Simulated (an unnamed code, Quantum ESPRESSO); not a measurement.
# The valence band of InAs as photoemission sees it, part 4 of 6

Wanted: projected DOS of InAs, weighted into photoemission and X-ray emission spectra, at several levels of theory.

What experiments report for this system:
- Spin–orbit splitting, valence-band spin-orbit splitting at Gamma: 0.38 eV (literature data; literature handbook value quoted for comparison with the calculation; temperature not stated). Quoted in “A single-source precursor approach to solution processed indium arsenide thin films”, 2016, pmc:5059786.

The unnamed code and Quantum ESPRESSO 7.5; DFT, PBE, plane-wave PAW, default files, scalar-relativistic (the session's first sound run).

So far. Step 2 (The base run): At this lattice the functional leaves a pressure of 4.3 GPa, which widens the bands against the functional's own equilibrium. At the Fermi level the DOS is 0.00 states/eV a cell, a small value. Step 5 (Quantum ESPRESSO: self-consistent run): The run ends at a pressure of 3.85 GPa.

The database entry behind the starting cell differs from later determinations by our own check (about 0.4 % short), so it need not match the best structure at ambient conditions.

## Step 6: Quantum ESPRESSO: denser mesh

Level of this step: DFT, PBE, plane waves, ultrasoft GBRV pseudopotentials, scalar-relativistic (Quantum ESPRESSO).

The levels for the density of states are solved on the fixed potential, without another SCF cycle.

Contents of nscf.in:

```
&control
  calculation = 'nscf'
  prefix = 'pes'
  outdir = './tmp'
  pseudo_dir = './pp'
  verbosity = 'high'
/
&system
  ibrav = 0
  nat = 2
  ntyp = 2
  ecutwfc = 40.0
  ecutrho = 200.0
  occupations = 'smearing'
  nbnd = 17
  smearing = 'fd'
  degauss = 0.00367
/
&electrons
  conv_thr = 2e-09
  mixing_beta = 0.5
  electron_maxstep = 120
  diago_full_acc = .true.
/
ATOMIC_SPECIES
In 114.8180 in_pbe_v1.4.uspp.F.UPF
As 74.9216 as_pbe_v1.uspp.F.UPF
CELL_PARAMETERS angstrom
 0.000000000 3.018000000 3.018000000
 3.018000000 0.000000000 3.018000000
 3.018000000 3.018000000 0.000000000
ATOMIC_POSITIONS crystal
In 0.000000000 0.000000000 0.000000000
As 0.750000000 0.750000000 0.750000000
K_POINTS automatic
16 16 16 0 0 0
```

Command:

```sh
$ OMP_NUM_THREADS=1 mpirun -n 4 pw.x -nk 4 -in nscf.in > nscf.out
```

Output:

```text
[banner, memory and clock lines left out]
Program PWSCF v.7.5 starts

          URL

     Atomic positions and unit cell read from directory:
     ./tmp/pes.save/

     Message from routine setup:
     using ibrav=0 with symmetry is DISCOURAGED, use correct ibrav instead

     G-vector sticks info

     bravais-lattice index     =            0
     lattice parameter (alat)  =       8.0655  a.u.
     unit-cell volume          =     371.0089 (a.u.)^3
     number of atoms/cell      =            2
     number of atomic types    =            2
     number of electrons       =        18.00
     number of Kohn-Sham states=           17
     kinetic-energy cutoff     =      40.0000  Ry
     charge density cutoff     =     200.0000  Ry
     Exchange-correlation= SLA  PW   PBE  PBE
                           (   1   4   3   4   0   0   0)

     celldm(1)=   8.065534  celldm(2)=   0.000000  celldm(3)=   0.000000
     celldm(4)=   0.000000  celldm(5)=   0.000000  celldm(6)=   0.000000

     crystal axes: (cart. coord. in units of alat)
               a(1) = (   0.000000   0.707107   0.707107 )
               a(2) = (   0.707107   0.000000   0.707107 )
               a(3) = (   0.707107   0.707107   0.000000 )

     reciprocal axes: (cart. coord. in units 2 pi/alat)
               b(1) = ( -0.707107  0.707107  0.707107 )
               b(2) = (  0.707107 -0.707107  0.707107 )
               b(3) = (  0.707107  0.707107 -0.707107 )

     PseudoPot. # 1 for In read from file:
     ./pp/in_pbe_v1.4.uspp.F.UPF
     Pseudo is Ultrasoft + core correction, Zval = 13.0
     Generated by new atomic code, or converted to UPF format
     Using radial grid of  889 points,  6 beta functions with:
                l(1) =   0
                l(2) =   0
                l(3) =   1
                l(4) =   1
                l(5) =   2
                l(6) =   2
     Q(r) pseudized with  6 coefficients,  rinner =    1.400   1.400   1.400
                                                       1.400   1.400

     PseudoPot. # 2 for As read from file:
     ./pp/as_pbe_v1.uspp.F.UPF
     Pseudo is Ultrasoft + core correction, Zval =  5.0
     Generated by new atomic code, or converted to UPF format
     Using radial grid of  875 points,  6 beta functions with:
                l(1) =   0
                l(2) =   0
                l(3) =   1
                l(4) =   1
                l(5) =   2
                l(6) =   2
     Q(r) pseudized with  8 coefficients,  rinner =    1.300   1.300   1.300
                                                       1.300   1.300

     atomic species   valence    mass     pseudopotential
     In               13.00   114.81800     In( 1.00)
     As                5.00    74.92160     As( 1.00)

     24 Sym. Ops. (no inversion) found

                                    s                        frac. trans.

      isym =  1     identity

 cryst.   s( 1) = (     1          0          0      )
                  (     0          1          0      )
                  (     0          0          1      )

 cart.    s( 1) = (  1.0000000 -0.0000000  0.0000000 )
                  ( -0.0000000  1.0000000  0.0000000 )
                  ( -0.0000000  0.0000000  1.0000000 )

      isym =  2     180 deg rotation - cart. axis [0,0,1]

 cryst.   s( 2) = (     0          1         -1      )
                  (     1          0         -1      )
                  (     0          0         -1      )

 cart.    s( 2) = ( -1.0000000  0.0000000  0.0000000 )
                  (  0.0000000 -1.0000000  0.0000000 )
                  (  0.0000000 -0.0000000  1.0000000 )

      isym =  3     180 deg rotation - cart. axis [0,1,0]

 cryst.   s( 3) = (     0         -1          1      )
                  (     0         -1          0      )
                  (     1         -1          0      )

 cart.    s( 3) = ( -1.0000000 -0.0000000 -0.0000000 )
                  (  0.0000000  1.0000000 -0.0000000 )
                  (  0.0000000  0.0000000 -1.0000000 )

      isym =  4     180 deg rotation - cart. axis [1,0,0]

 cryst.   s( 4) = (    -1          0          0      )
                  (    -1          0          1      )
                  (    -1          1          0      )

 cart.    s( 4) = (  1.0000000  0.0000000 -0.0000000 )
                  ( -0.0000000 -1.0000000 -0.0000000 )
                  ( -0.0000000 -0.0000000 -1.0000000 )

      isym =  5     120 deg rotation - cart. axis [-1,-1,-1]

 cryst.   s( 5) = (     0          0          1      )
[...]
cart.    s( 5) = (  0.0000000  1.0000000 -0.0000000 )
[...]
isym =  6     120 deg rotation - cart. axis [-1,1,1]

 cryst.   s( 6) = (     1         -1          0      )
[...]
cart.    s( 6) = ( -0.0000000 -1.0000000 -0.0000000 )
[...]
isym =  7     120 deg rotation - cart. axis [1,1,-1]

 cryst.   s( 7) = (    -1          1          0      )
[...]
cart.    s( 7) = ( -0.0000000  1.0000000  0.0000000 )
[...]
isym =  8     120 deg rotation - cart. axis [1,-1,1]

 cryst.   s( 8) = (     0          0         -1      )
[...]
cart.    s( 8) = (  0.0000000 -1.0000000  0.0000000 )
[...]
isym =  9     120 deg rotation - cart. axis [1,1,1]

 cryst.   s( 9) = (     0          1          0      )
[...]
cart.    s( 9) = ( -0.0000000  0.0000000  1.0000000 )
[...]
isym = 10     120 deg rotation - cart. axis [-1,1,-1]

 cryst.   s(10) = (    -1          0          1      )
[...]
cart.    s(10) = (  0.0000000 -0.0000000  1.0000000 )
[...]
isym = 11     120 deg rotation - cart. axis [1,-1,-1]

 cryst.   s(11) = (     1          0         -1      )
[...]
cart.    s(11) = (  0.0000000  0.0000000 -1.0000000 )
[...]
isym = 12     120 deg rotation - cart. axis [-1,-1,1]

 cryst.   s(12) = (     0         -1          0      )
[...]
cart.    s(12) = ( -0.0000000 -0.0000000 -1.0000000 )
[...]
isym = 13     inv. 180 deg rotation - cart. axis [1,1,0]

 cryst.   s(13) = (     1          0         -1      )
[...]
cart.    s(13) = (  0.0000000 -1.0000000  0.0000000 )
[...]
isym = 14     inv. 180 deg rotation - cart. axis [1,-1,0]

 cryst.   s(14) = (     0          1          0      )
[...]
cart.    s(14) = ( -0.0000000  1.0000000  0.0000000 )
[...]
isym = 15     inv.  90 deg rotation - cart. axis [0,0,-1]

[...]
0.0000

          k = 0.2210 0.2210-0.2210 (  1594 PWs)   bands (ev):

[...]
19.2681

     occupation numbers
[...]
0.0000

          k = 0.2652 0.2652-0.2652 (  1592 PWs)   bands (ev):

[...]
19.6173

     occupation numbers
[...]
0.0000

          k = 0.3094 0.3094-0.3094 (  1580 PWs)   bands (ev):

[...]
18.9190

     occupation numbers
[...]
0.0000

          k =-0.3536-0.3536 0.3536 (  1568 PWs)   bands (ev):

[...]
occupation numbers
[...]
k = 0.0884 0.0000 0.0000 (  1579 PWs)   bands (ev):

[...]
occupation numbers
[...]
k = 0.1326 0.0442-0.0442 (  1568 PWs)   bands (ev):

[...]
occupation numbers
[...]
k = 0.1768 0.0884-0.0884 (  1561 PWs)   bands (ev):

[...]
occupation numbers
[...]
k = 0.2210 0.1326-0.1326 (  1574 PWs)   bands (ev):

[...]
occupation numbers
[...]
k = 0.2652 0.1768-0.1768 (  1590 PWs)   bands (ev):

[...]
occupation numbers
[...]
k = 0.3094 0.2210-0.2210 (  1591 PWs)   bands (ev):

[...]
occupation numbers
[...]
k = 0.3536 0.2652-0.2652 (  1575 PWs)   bands (ev):

[...]
occupation numbers
[...]
k =-0.3094-0.3977 0.3977 (  1578 PWs)   bands (ev):

[...]
k =-0.2652-0.3536 0.3536 (  1576 PWs)   bands (ev):

[...]
k =-0.2210-0.3094 0.3094 (  1586 PWs)   bands (ev):

[...]
k =-0.1768-0.2652 0.2652 (  1583 PWs)   bands (ev):

[...]
k =-0.1326-0.2210 0.2210 (  1584 PWs)   bands (ev):

[...]
k =-0.0884-0.1768 0.1768 (  1571 PWs)   bands (ev):

[...]
k =-0.0442-0.1326 0.1326 (  1567 PWs)   bands (ev):

[...]
k = 0.0000-0.0884 0.0884 (  1560 PWs)   bands (ev):

[...]
k = 0.1768 0.0000 0.0000 (  1571 PWs)   bands (ev):

[...]
k = 0.2210 0.0442-0.0442 (  1571 PWs)   bands (ev):

[...]
k = 0.2652 0.0884-0.0884 (  1581 PWs)   bands (ev):

[...]
k = 0.3094 0.1326-0.1326 (  1583 PWs)   bands (ev):

[...]
k =-0.2652-0.4419 0.4419 (  1581 PWs)   bands (ev):

[...]
k =-0.2210-0.3977 0.3977 (  1579 PWs)   bands (ev):

[...]
k =-0.1768-0.3536 0.3536 (  1586 PWs)   bands (ev):

[...]
k =-0.1326-0.3094 0.3094 (  1580 PWs)   bands (ev):

[...]
k =-0.0884-0.2652 0.2652 (  1579 PWs)   bands (ev):

[...]
k =-0.0442-0.2210 0.2210 (  1579 PWs)   bands (ev):

[...]
k = 0.0000-0.1768 0.1768 (  1564 PWs)   bands (ev):

[...]
k = 0.2652-0.0000 0.0000 (  1575 PWs)   bands (ev):

[...]
k =-0.2210-0.4861 0.4861 (  1583 PWs)   bands (ev):

[...]
k =-0.1768-0.4419 0.4419 (  1575 PWs)   bands (ev):

[...]
k = 0.0000-0.2652 0.2652 (  1578 PWs)   bands (ev):

[...]
k = 0.3536 0.0000 0.0000 (  1587 PWs)   bands (ev):

[...]
k = 0.0000-0.3536 0.3536 (  1576 PWs)   bands (ev):

[...]
k = 0.5303-0.0000 0.0000 (  1600 PWs)   bands (ev):

[...]
k = 0.0000-0.5303 0.5303 (  1580 PWs)   bands (ev):

[...]
k =-0.7071 0.0000 0.0000 (  1588 PWs)   bands (ev):

[...]
k = 0.1768 0.0884 0.0000 (  1566 PWs)   bands (ev):

[...]
k = 0.2652 0.0884 0.0000 (  1582 PWs)   bands (ev):

[...]
k = 0.3536 0.1768-0.0884 (  1582 PWs)   bands (ev):

[...]
k = 0.3977 0.2210-0.1326 (  1586 PWs)   bands (ev):

[...]
k = 0.0000-0.1768 0.2652 (  1577 PWs)   bands (ev):

[...]
k = 0.3536 0.0884-0.0000 (  1588 PWs)   bands (ev):

[...]
k = 0.3977 0.1326-0.0442 (  1582 PWs)   bands (ev):

[...]
k = 0.4419 0.1768-0.0884 (  1595 PWs)   bands (ev):

[...]
k = 0.0000-0.2652 0.3536 (  1577 PWs)   bands (ev):

[...]
k = 0.4419 0.0884 0.0000 (  1582 PWs)   bands (ev):

[...]
k = 0.4861 0.1326-0.0442 (  1594 PWs)   bands (ev):

[...]
k = 0.0000-0.3536 0.4419 (  1582 PWs)   bands (ev):

[...]
k = 0.5303 0.0884 0.0000 (  1595 PWs)   bands (ev):

[...]
k = 0.0000-0.4419 0.5303 (  1587 PWs)   bands (ev):

[...]
k =-0.7071 0.0884 0.0000 (  1596 PWs)   bands (ev):

[...]
k = 0.3536 0.1768 0.0000 (  1586 PWs)   bands (ev):

[...]
k = 0.3977 0.2210-0.0442 (  1584 PWs)   bands (ev):

[...]
k = 0.4419 0.1768-0.0000 (  1585 PWs)   bands (ev):

[...]
k = 0.0000-0.2652 0.4419 (  1586 PWs)   bands (ev):

[...]
k = 0.0000-0.3536 0.5303 (  1586 PWs)   bands (ev):

[...]
k =-0.0442-0.4861 0.6629 (  1596 PWs)   bands (ev):

[...]
k =-0.0000-0.4419 0.6187 (  1597 PWs)   bands (ev):

[...]
k =-0.7071 0.1768-0.0000 (  1598 PWs)   bands (ev):

[...]
k =-0.1768-0.4419 0.7071 (  1589 PWs)   bands (ev):

[...]
occupation numbers
[...]
k =-0.1326-0.3977 0.6629 (  1590 PWs)   bands (ev):

[...]
occupation numbers
[...]
k =-0.0884-0.3536 0.6187 (  1586 PWs)   bands (ev):

[...]
occupation numbers
[...]
k =-0.0884-0.4419 0.7071 (  1588 PWs)   bands (ev):

[...]
occupation numbers
[...]
k =-0.0442-0.3977 0.6629 (  1592 PWs)   bands (ev):

[...]
19.4435

     occupation numbers
[...]
0.0000

          k =-0.0000-0.3536 0.6187 (  1595 PWs)   bands (ev):

[...]
19.5612

     occupation numbers
[...]
0.0000

          k =-0.7071 0.2652 0.0000 (  1590 PWs)   bands (ev):

    -7.8631  -7.6416  -7.6214  -7.5901  -7.5579  -3.1175   0.9562   3.8139
     3.8750  10.1382  10.4241  12.7238  13.3785  16.5559  18.4484  18.5805
    18.8003

     occupation numbers
     1.0000   1.0000   1.0000   1.0000   1.0000   1.0000   1.0000   1.0000
     1.0000   0.0000   0.0000   0.0000   0.0000   0.0000   0.0000   0.0000
     0.0000

          k =-0.7071 0.3536 0.0000 (  1604 PWs)   bands (ev):

    -7.8593  -7.6469  -7.6221  -7.5864  -7.5612  -3.1096   0.9790   3.7302
     3.8061  10.9317  11.0058  11.7232  12.7959  16.5885  18.4705  18.5234
    18.8633

     occupation numbers
     1.0000   1.0000   1.0000   1.0000   1.0000   1.0000   1.0000   1.0000
     1.0000   0.0000   0.0000   0.0000   0.0000   0.0000   0.0000   0.0000
     0.0000

     the Fermi energy is     6.8409 ev
     (compare with:     6.8043 eV, computed in scf)

     XML data file, pseudopotentials, collected wavefunctions

```

Numbers from this step:

```yaml
fermi_energy: 6.841 eV
```

(Part 4 of 6 ends here.)

[Logs are printed without paths, hosts, clocks, repeated set-up lines and the standing remarks that a program may print on its own settings, such as how far it seeks lower states.]

[Hosts, paths, dates, database ids (printed as entryN), source tags and the programs' standing remarks are cut or masked in the printed files.]

[Maps of the electrostatic potential energy from the unnamed code leave out the sawtooth potential of an applied field or a dipole correction, so their vacuum need not be flat; work functions include it.]

[Peak lists hold at most the 14 tallest peaks of each spectrum; further lines can be left out.]
